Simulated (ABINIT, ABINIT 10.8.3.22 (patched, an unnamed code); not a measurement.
**Ca2Si (Fm-3m): one start, several treatments of the self-energy**

Aim: compare treatments of exchange, screening and correlation for the gap of Ca2Si (Fm-3m).

Main program and level: ABINIT 10.8.3.22 (patched build); LDA and many-body steps on it, plane waves.

### Step 1. The structure

Symmetry: Fm-3m, No. 225, cubic system. The conventional cell has a = 7.170 Å, b = 7.170 Å, c = 7.170 Å, α = 90.00°, β = 90.00°, γ = 90.00°. Ca has 4 Si at 3.10 Å nearest. Nearest to Si lie 8 Ca at 3.10 Å. Farther neighbours are not listed.

The cell and positions are those that the Materials Project relaxed with its own functionals (PBE, PBE+U or r2SCAN), kept fixed.

### Step 2. Empty states on the mesh, 2×2×2 mesh, 177 bands

This step: ABINIT 10.8.3.22 (patched build); DFT, LDA, plane waves, norm-conserving pseudopotentials.

The sums over transitions need many empty states on a uniform mesh; this step solves for them.

run.abi reads:

```
acell 3*1.0 Angstrom
rprim 
  -0.000000000000 3.585232820000 3.585232820000
  3.585232820000 -0.000000000000 3.585232820000
  3.585232820000 3.585232820000 -0.000000000000
ntypat 2
znucl 20 14
natom 3
typat 1 1 2
xred 
  0.750000000000 0.750000000000 0.750000000000
  0.250000000000 0.250000000000 0.250000000000
  0.000000000000 0.000000000000 0.000000000000
pp_dirpath "pseudos"
pseudos "Ca.upf, Si.upf"
ecut 30
ngkpt 2 2 2
nshiftk 1
shiftk 0 0 0
kptopt 1
chksymbreak 0
iscf -2
irdden 1
istwfk *1
nband 177
nbdbuf 16
tolwfr 1e-09
nstep 60
prtvol 0
indata_prefix "in"
outdata_prefix "out"
tmpdata_prefix "tmp"
```

On the command line:

```bash
$ abinit run.abi > log
```

Numbers of over 12 decimals in the logs are rounded to 6 here.

The log of the run:

```text
.Version 10.8.3.22 of ABINIT. v10.8.2 released Aug 2026.

 Symmetries : space group Fm -3 m (#225); Bravais cF (face-center cubic)
[... echo of the input left out ...]
== DATASET  1 ==================================================================
-   mpi_nproc: 1, omp_nthreads: -1 (-1 if OMP is not activated)

--- !DatasetInfo
iteration_state: {dtset: 1, }
dimensions: {natom: 3, nkpt: 3, mband: 177, nsppol: 1, nspinor: 1, nspden: 1, mpw: 4910, }
cutoff_energies: {ecut:  30.0, pawecutdg:  -1.0, }
[...]
2.69423    2.71509    2.71509    2.71509    2.72810    2.72810    2.72810    2.75721
   2.75721    2.75721    2.78936    2.78936    2.78936    2.91275    2.91374    2.91685
   2.95397
 prteigrs : prtvol=0 or 1, do not print more k-points.

== END DATASET(S) ==============================================================
================================================================================

 -outvars: echo values of variables after computation  --------
            nband         177
             nkpt           3
          spgroup         225
 [... the other variables as echoed above ...]

 Calculation completed.
```

The job ended after 91 s (1 MPI rank of Arm Neoverse V1, shared host; peak memory 0.11 GiB).

Numbers from this step:

```
gap                                                           : 0.5089 eV
k of the valence top                                          : 0.5, 0.5, 0
k of the conduction bottom                                    : 0.5, 0.5, 0
least direct gap                                              : 0.5089 eV
k points computed                                             : 3
lowest point of the top converged band, above the valence top : 69.7695 eV
```

On this mesh the gap is 0.509 eV.

The density comes from a self-consistent run that is not shown.

### Step 3. Screening, 2×2×2 mesh, 73 bands, screening to 114.3 eV

The RPA dielectric matrix is built and inverted for each q.

This step: RPA screening on LDA, plane waves, norm-conserving pseudopotentials.

Edit run.abi of step 2 so:

```diff
@@ -21,10 +21,11 @@
 chksymbreak 0
-iscf -2
-irdden 1
 istwfk *1
-nband 177
-nbdbuf 16
-tolwfr 1e-09
-nstep 60
-prtvol 0
+occopt 1
+irdwfk 1
+optdriver 3
+nband 73
+ecuteps 4.2
+inclvkb 2
+awtr 1
+symchi 1
 indata_prefix "in"
```

On the command line:

```bash
$ abinit run.abi > log
```

The log of the run:

```text
.Version 10.8.3.22 of ABINIT. v10.8.2 released Aug 2026.

 Symmetries : space group Fm -3 m (#225); Bravais cF (face-center cubic)
[... echo of the input left out ...]
== DATASET  1 ==================================================================
-   mpi_nproc: 1, omp_nthreads: -1 (-1 if OMP is not activated)

--- !DatasetInfo
iteration_state: {dtset: 1, }
dimensions: {natom: 3, nkpt: 3, mband: 73, nsppol: 1, nspinor: 1, nspden: 1, mpw: 4910, }
cutoff_energies: {ecut:  30.0, pawecutdg:  -1.0, }
electrons: {nelect:   2.40000000E+01, charge:   0.00000000E+00, occopt:   1.00000000E+00, tsmear:   1.00000000E-02, }

 SCREENING: Calculation of the susceptibility and dielectric matrices

 Based on a program developped by R.W. Godby, V. Olevano, G. Onida, and L. Reining.
 Incorporated in ABINIT by V. Olevano, G.-M. Rignanese, and M. Torrent.
.Using double precision arithmetic ; gwpc =  8

[... cell and pseudopotentials left out ...]
--------------------------------------------------------------------------------

 ==== K-mesh for the wavefunctions ====
 Number of points in the irreducible wedge :     3
[... list of points left out ...]
 Together with 48 symmetry operations and time-reversal symmetry
 yields     8 points in the full Brillouin Zone.

 ==== Q-mesh for the screening function ====
 Number of points in the irreducible wedge :     3
[... list of points left out ...]
 Together with 48 symmetry operations and time-reversal symmetry
 yields     8 points in the full Brillouin Zone.

 setmesh: FFT mesh size selected  =    32x   32x   32
          total number of points  =        32768

 vcoul_init : cutoff-mode = AUXILIARY_FUNCTION
 q-points for optical limit:   1
     1)      0.000010    0.000020    0.000030

- screening: taking advantage of time-reversal symmetry
- Maximum band index for partially occupied states nbvw = 12
- Remaining bands to be divided among processors   nbcw = 61
- Number of bands treated by each node ~61

 Number of electrons calculated from density =   24.0000; Expected =   24.0000
 average of density, n =  0.038586
 r_s =    1.8358
 omega_plasma =   18.9484 [eV]

 calculating chi0 at frequencies [eV] :
  1    0.000000E+00    0.000000E+00
  2    0.000000E+00    1.894837E+01

--------------------------------------------------------------------------------
  q-point number  1        q = ( 0.000000, 0.000000, 0.000000) [r.l.u.]
--------------------------------------------------------------------------------
[... chi0 elements left out ...]
 For q-point:  0.000010 0.000020 0.000030
  dielectric constant =  68.2898
  dielectric constant without local fields =  90.4104

  Average fulfillment of the sum rule on Im[epsilon] for q-point    1 :     58.82  [%]
[... wings left out ...]
  q-point number  2        q = ( 0.500000, 0.000000, 0.000000) [r.l.u.]
--------------------------------------------------------------------------------
[... chi0 elements left out ...]
  Average fulfillment of the sum rule on Im[epsilon] for q-point    2 :     65.09  [%]

 [... 1 further q-points ...]
```

It took 11 s on 1 MPI rank; peak memory 0.21 GiB.

This step gave:

- ε∞ with local fields, on this mesh, along the program's q direction: 68.29
- the same without local fields: 90.41
- plasma frequency: 18.95 eV
- plane waves in the screening matrix: 259

Local fields lower ε∞ by 24 %. On a Γ-centred mesh this coarse the value itself is usually too large, while a short band sum pulls it down.

### Step 4. G0W0, Godby-Needs plasmon pole

The self-energy is evaluated for the states that the input lists, and the levels follow from it, in one-shot runs by the linearised quasiparticle equation.

This step: G0W0 on LDA, plane waves, norm-conserving pseudopotentials.

Edit run.abi of step 3 so:

```diff
@@ -24,8 +24,17 @@
 irdwfk 1
-optdriver 3
+optdriver 4
 nband 73
+gwcalctyp 0
+ecutsigx 30
+symsigma 1
+nkptgw 2
+kptgw 
+  0.5000000000 0.5000000000 0.0000000000
+  0.0000000000 0.0000000000 0.0000000000
+bdgw 
+  11 14
+  10 15
 ecuteps 4.2
-inclvkb 2
-awtr 1
-symchi 1
+irdscr 1
+ppmodel 1
 indata_prefix "in"
```

On the command line:

```bash
$ abinit run.abi > log
```

The log of the run:

```text
.Version 10.8.3.22 of ABINIT. v10.8.2 released Aug 2026.

 Symmetries : space group Fm -3 m (#225); Bravais cF (face-center cubic)
[... echo of the input left out ...]
== DATASET  1 ==================================================================
-   mpi_nproc: 1, omp_nthreads: -1 (-1 if OMP is not activated)

--- !DatasetInfo
iteration_state: {dtset: 1, }
dimensions: {natom: 3, nkpt: 3, mband: 73, nsppol: 1, nspinor: 1, nspden: 1, mpw: 4910, }
cutoff_energies: {ecut:  30.0, pawecutdg:  -1.0, }
electrons: {nelect:   2.40000000E+01, charge:   0.00000000E+00, occopt:   1.00000000E+00, tsmear:   1.00000000E-02, }

 SIGMA: Calculation of the GW corrections

 Based on a program developped by R.W. Godby, V. Olevano, G. Onida, and L. Reining.
 Incorporated in ABINIT by V. Olevano, G.-M. Rignanese, and M. Torrent.
.Using double precision arithmetic ; gwpc =  8

[... cell and pseudopotentials left out ...]
--------------------------------------------------------------------------------

 ==== K-mesh for the wavefunctions ====
 Number of points in the irreducible wedge :     3
[... list of points left out ...]
 Together with 48 symmetry operations and time-reversal symmetry
 yields     8 points in the full Brillouin Zone.

 ==== Q-mesh for screening function ====
 Number of points in the irreducible wedge :     3
[... list of points left out ...]
 Together with 48 symmetry operations and time-reversal symmetry
 yields     8 points in the full Brillouin Zone.

 vcoul_init : cutoff-mode = AUXILIARY_FUNCTION
 q-points for optical limit:   1
     1)      0.000010    0.000020    0.000030
 setmesh: FFT mesh size selected  =    48x   48x   48
          total number of points  =       110592

 Number of electrons calculated from density =   24.0000; Expected =   24.0000
 average of density, n =  0.038586
 r_s =    1.8358
 omega_plasma =   18.9484 [eV]

 === KS Band Gaps ===
  >>>> For spin  1
   Minimum direct gap =   0.5088 [eV], located at k-point      :   0.5000  0.5000  0.0000
   Fundamental gap    =   0.5088 [eV], Top of valence bands at :   0.5000  0.5000  0.0000
                                       Bottom of conduction at :   0.5000  0.5000  0.0000
 SIGMA fundamental parameters:
 PLASMON POLE MODEL  1
 number of plane-waves for SigmaX                 4909
 number of plane-waves for SigmaC and W            259
 number of plane-waves for wavefunctions          4909
 number of bands                                    73
 number of independent spin polarizations            1
 number of spinorial components                      1
 number of k-points in IBZ                           3
 number of q-points in IBZ                           3
 number of symmetry operations                      48
 number of k-points in BZ                            8
 number of q-points in BZ                            8
 number of frequencies for dSigma/dE                 9
 frequency step for dSigma/dE [eV]                0.25
 number of omega for Sigma on real axis              0
 max omega for Sigma on real axis  [eV]           0.00
 zcut for avoiding poles [eV]                     0.10

 EPSILON^-1 parameters (SCR file):
 dimension of the eps^-1 matrix on file            259
 dimension of the eps^-1 matrix used               259
 number of plane-waves for wavefunctions          4909
 number of bands                                    73
 number of q-points in IBZ                           3
 number of frequencies                               2
 number of real frequencies                          1
 number of imag frequencies                          1

 matrix elements of self-energy operator (all in [eV])

 Perturbative Calculation

--- !SelfEnergy_ee
iteration_state: {dtset: 1, }
kpoint     : [   0.500,    0.500,    0.000, ]
spin       : 1
KS_gap     :    0.509
QP_gap     :    1.096
Delta_QP_KS:    0.588
data: !SigmaeeData |
     Band     E0 <VxcDFT>   SigX SigC(E0)      Z dSigC/dE  Sig(E)    E-E0       E
       11   3.544  -9.945 -11.419   1.408   0.750  -0.333  -9.995  -0.050   3.494
       12   3.544  -9.945 -11.419   1.408   0.750  -0.333  -9.995  -0.050   3.494
       13   4.053  -8.148  -3.922  -3.531   0.774  -0.293  -7.610   0.537   4.591
       14   5.109 -10.552  -5.178  -3.981   0.763  -0.311  -9.489   1.063   6.172

--- !SelfEnergy_ee
iteration_state: {dtset: 1, }
kpoint     : [   0.000,    0.000,    0.000, ]
spin       : 1
KS_gap     :    2.037
QP_gap     :    2.148
Delta_QP_KS:    0.112
data: !SigmaeeData |
     Band     E0 <VxcDFT>   SigX SigC(E0)      Z dSigC/dE  Sig(E)    E-E0       E
       10   3.150 -10.302 -11.207   1.220   0.749  -0.335 -10.066   0.235   3.386
       11   3.150 -10.302 -11.207   1.220   0.749  -0.335 -10.066   0.235   3.386
       12   3.150 -10.302 -11.207   1.220   0.749  -0.335 -10.066   0.235   3.386
       13   5.187  -8.012  -3.754  -3.806   0.769  -0.301  -7.665   0.347   5.534
       14   5.307 -11.657  -5.687  -4.182   0.758  -0.319 -10.302   1.355   6.662
       15   5.307 -11.657  -5.687  -4.182   0.758  -0.319 -10.302   1.355   6.662

== END DATASET(S) ==============================================================
================================================================================

 -outvars: echo values of variables after computation  --------
           etotal      0.0000000000E+00
            nband          73
             nkpt           3
          spgroup         225
 [... the other variables as echoed above ...]

 Calculation completed.
```

Elapsed: 11 s, on 1 MPI rank; peak memory 0.23 GiB.

This step gave:

```
G0W0 gap on the points computed              : 1.097 eV
starting gap on the mesh                     : 0.5089 eV
k of the valence top                         : 0.5, 0.5, 0
k of the conduction bottom                   : 0.5, 0.5, 0
Z at the valence top                         : 0.75
Z at the conduction bottom                   : 0.774
least direct G0W0 gap on the computed points : 1.097 eV
```

The gap on the mesh goes from 0.51 eV to 1.10 eV, a correction of +0.59 eV.

### Step 5. G0W0, Engel-Farid plasmon pole

Edit run.abi of step 4 so:

```diff
@@ -38,3 +38,3 @@
 irdscr 1
-ppmodel 1
+ppmodel 4
 indata_prefix "in"
```

On the command line:

```bash
$ abinit run.abi > log
```

The log of the run:

```text
.Version 10.8.3.22 of ABINIT. v10.8.2 released Aug 2026.

 Symmetries : space group Fm -3 m (#225); Bravais cF (face-center cubic)
[... echo of the input left out ...]
== DATASET  1 ==================================================================
-   mpi_nproc: 1, omp_nthreads: -1 (-1 if OMP is not activated)

--- !DatasetInfo
iteration_state: {dtset: 1, }
dimensions: {natom: 3, nkpt: 3, mband: 73, nsppol: 1, nspinor: 1, nspden: 1, mpw: 4910, }
cutoff_energies: {ecut:  30.0, pawecutdg:  -1.0, }
electrons: {nelect:   2.40000000E+01, charge:   0.00000000E+00, occopt:   1.00000000E+00, tsmear:   1.00000000E-02, }

 SIGMA: Calculation of the GW corrections

 Based on a program developped by R.W. Godby, V. Olevano, G. Onida, and L. Reining.
 Incorporated in ABINIT by V. Olevano, G.-M. Rignanese, and M. Torrent.
.Using double precision arithmetic ; gwpc =  8

[... cell and pseudopotentials left out ...]
--------------------------------------------------------------------------------

 ==== K-mesh for the wavefunctions ====
 Number of points in the irreducible wedge :     3
[... list of points left out ...]
 Together with 48 symmetry operations and time-reversal symmetry
 yields     8 points in the full Brillouin Zone.

 ==== Q-mesh for screening function ====
 Number of points in the irreducible wedge :     3
[... list of points left out ...]
 Together with 48 symmetry operations and time-reversal symmetry
 yields     8 points in the full Brillouin Zone.

 vcoul_init : cutoff-mode = AUXILIARY_FUNCTION
 q-points for optical limit:   1
     1)      0.000010    0.000020    0.000030
 setmesh: FFT mesh size selected  =    48x   48x   48
          total number of points  =       110592

 Number of electrons calculated from density =   24.0000; Expected =   24.0000
[...]
number of omega for Sigma on real axis              0
 max omega for Sigma on real axis  [eV]           0.00
 zcut for avoiding poles [eV]                     0.10

 EPSILON^-1 parameters (SCR file):
 dimension of the eps^-1 matrix on file            259
 dimension of the eps^-1 matrix used               259
 number of plane-waves for wavefunctions          4909
 number of bands                                    73
 number of q-points in IBZ                           3
 number of frequencies                               2
 number of real frequencies                          1
 number of imag frequencies                          1

 matrix elements of self-energy operator (all in [eV])

 Perturbative Calculation

--- !SelfEnergy_ee
iteration_state: {dtset: 1, }
kpoint     : [   0.500,    0.500,    0.000, ]
spin       : 1
KS_gap     :    0.509
QP_gap     :    1.149
Delta_QP_KS:    0.640
data: !SigmaeeData |
     Band     E0 <VxcDFT>   SigX SigC(E0)      Z dSigC/dE  Sig(E)    E-E0       E
       11   3.544  -9.945 -11.419   1.247   0.757  -0.321 -10.117  -0.173   3.372
       12   3.544  -9.945 -11.419   1.247   0.757  -0.321 -10.117  -0.173   3.372
       13   4.053  -8.148  -3.922  -3.623   0.775  -0.290  -7.681   0.467   4.520
[...]
--- !SelfEnergy_ee
iteration_state: {dtset: 1, }
kpoint     : [   0.000,    0.000,    0.000, ]
spin       : 1
KS_gap     :    2.037
QP_gap     :    2.151
Delta_QP_KS:    0.114
data: !SigmaeeData |
     Band     E0 <VxcDFT>   SigX SigC(E0)      Z dSigC/dE  Sig(E)    E-E0       E
[...]
14   5.307 -11.657  -5.687  -4.249   0.759  -0.318 -10.351   1.306   6.613
       15   5.307 -11.657  -5.687  -4.249   0.759  -0.318 -10.351   1.306   6.613

== END DATASET(S) ==============================================================
================================================================================

 -outvars: echo values of variables after computation  --------
           etotal      0.0000000000E+00
            nband          73
             nkpt           3
          spgroup         225
 [... the other variables as echoed above ...]

 Calculation completed.
```

It took 5.8 s on 1 MPI rank; peak memory 0.23 GiB.

This step gave:

- G0W0 gap on the points computed: 1.148 eV
- starting gap on the mesh: 0.5089 eV
- k of the valence top: 0.5, 0.5, 0
- k of the conduction bottom: 0.5, 0.5, 0
- Z at the valence top: 0.757
- Z at the conduction bottom: 0.775
- least direct G0W0 gap on the computed points: 1.148 eV

Against G0W0 in ABINIT (2×2×2 mesh, 73 bands, screening to 114.3 eV, Godby-Needs plasmon pole), the gap moves by +0.051 eV.

### Step 6. G0W0, von der Linden-Horsch plasmon pole

Edit run.abi of step 5 so:

```diff
@@ -38,3 +38,3 @@
 irdscr 1
-ppmodel 4
+ppmodel 3
 indata_prefix "in"
```

On the command line:

```bash
$ abinit run.abi > log
```

The log of the run:

```text
.Version 10.8.3.22 of ABINIT. v10.8.2 released Aug 2026.

 Symmetries : space group Fm -3 m (#225); Bravais cF (face-center cubic)
[... echo of the input left out ...]
== DATASET  1 ==================================================================
-   mpi_nproc: 1, omp_nthreads: -1 (-1 if OMP is not activated)

--- !DatasetInfo
iteration_state: {dtset: 1, }
dimensions: {natom: 3, nkpt: 3, mband: 73, nsppol: 1, nspinor: 1, nspden: 1, mpw: 4910, }
cutoff_energies: {ecut:  30.0, pawecutdg:  -1.0, }
[...]
Band     E0 <VxcDFT>   SigX SigC(E0)      Z dSigC/dE  Sig(E)    E-E0       E
[...]
14   5.307 -11.657  -5.687  -4.484   0.816  -0.225 -10.445   1.212   6.520
       15   5.307 -11.657  -5.687  -4.484   0.816  -0.225 -10.445   1.212   6.520

== END DATASET(S) ==============================================================
================================================================================

 -outvars: echo values of variables after computation  --------
           etotal      0.0000000000E+00
            nband          73
             nkpt           3
          spgroup         225
 [... the other variables as echoed above ...]

 Calculation completed.
```

It took 5.8 s on 1 MPI rank; peak memory 0.23 GiB.

Numbers from this step:

| Item | Value |
| --- | --- |
| G0W0 gap on the points computed | 1.17 eV |
| starting gap on the mesh | 0.5089 eV |
| k of the valence top | 0.5, 0.5, 0 |
| k of the conduction bottom | 0.5, 0.5, 0 |
| least direct G0W0 gap on the computed points | 1.17 eV |

Against G0W0 in ABINIT (2×2×2 mesh, 73 bands, screening to 114.3 eV, Godby-Needs plasmon pole), the gap moves by +0.073 eV.

[end of part 1 of 2]

[Paths, hosts, dates, memory and timing lines, banners, echoed tables and standing remarks are left out of the program output.]

[Logs are printed without paths, hosts, clocks, repeated set-up lines and the standing remarks that a program may print on its own settings, such as how far it seeks lower states.]

[Runs of the session that timed out or met a known fault of the program may be left out.]

[Hosts, paths, dates, database ids (printed as entryN), source tags and the programs' standing remarks are cut or masked in the printed files.]

[G0W0 gaps are taken among the corrected bands and points alone; a level outside them can change the order at an edge.]

[Where the unnamed code stands beside ABINIT at settings called matched, ABINIT's density can come from a denser mesh and the files from another edition; pairs whose starting gaps differed by over 0.03 eV were left out, so agreement reads better than it is.]
